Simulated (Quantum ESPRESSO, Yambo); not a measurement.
InP (F-43m), treated twice.

The database entry behind the starting cell differs from later determinations by our own check (0.1 to 0.3 % short, probably kX units), so it need not match the best structure at ambient conditions.

The structure is cubic, space group F-43m (No. 216). Conventional cell: a = 5.861 Å, b = 5.861 Å, c = 5.861 Å, α = 90.00°, β = 90.00°, γ = 90.00°. Nearest to In lie 4 P at 2.54 Å. P has 4 In at 2.54 Å nearest. Farther neighbours are not listed.

```xyz
2
Lattice="0.0000 2.9305 2.9305 2.9305 0.0000 2.9305 2.9305 2.9305 0.0000" Properties=species:S:1:pos:R:3 pbc="T T T"
In    0.0000    0.0000    0.0000
P     1.4652    1.4652    1.4652
```

The cell and positions come from the Crystallography Open Database and are kept as given unless a step says otherwise.

The first (Yambo, G0W0 on PBE, norm-conserving files, 4×4×4 mesh, 140 bands, screening to 142.9 eV, Godby-Needs plasmon pole) moved the gap on the mesh from 0.71 eV to 1.05 eV.

**Question.** What gap does the second give (Yambo, one-shot COHSEX on PBE, norm-conserving files, 4×4×4 mesh, 140 bands, screening to 142.9 eV, static)?

1.34 eV, that is +0.29 eV from the first. The static limit lacks the factor Z and usually overshoots.

In the one-shot COHSEX run levels were corrected at 1 k point alone, so a gap called «on the mesh» is the least over those, and an edge elsewhere would be missed.

The 4×4×4 mesh is coarse for this cell, which bears on the long-range parts of exchange and screening.

Measured cost of this study's runs, whether or not they are used above (PBE, InP, 2 atoms, cutoff 62 Ry), all on 4 MPI ranks of Arm Neoverse V1, shared host:

| program | run | k-mesh | bands | wall time |
| --- | --- | --- | --- | --- |
| Quantum ESPRESSO's pw.x | SCF | 6×6×6 | – | 4 s |
| Quantum ESPRESSO's pw.x | states at fixed density | 4×4×4 | 332 | 29 s |

Each time is that of one step. Some steps read the files of earlier runs, which need not all be listed here.

[Paths, hosts, dates, memory and timing lines, banners, echoed tables and standing remarks are left out of the program output.]

[Logs are printed without paths, hosts, clocks, repeated set-up lines and the standing remarks that a program may print on its own settings, such as how far it seeks lower states.]

[Runs of the session that timed out or met a known fault of the program may be left out.]

[Hosts, paths, dates, database ids (printed as entryN), source tags and the programs' standing remarks are cut or masked in the printed files.]

[This study's Quantum ESPRESSO runs used version 7.5.]
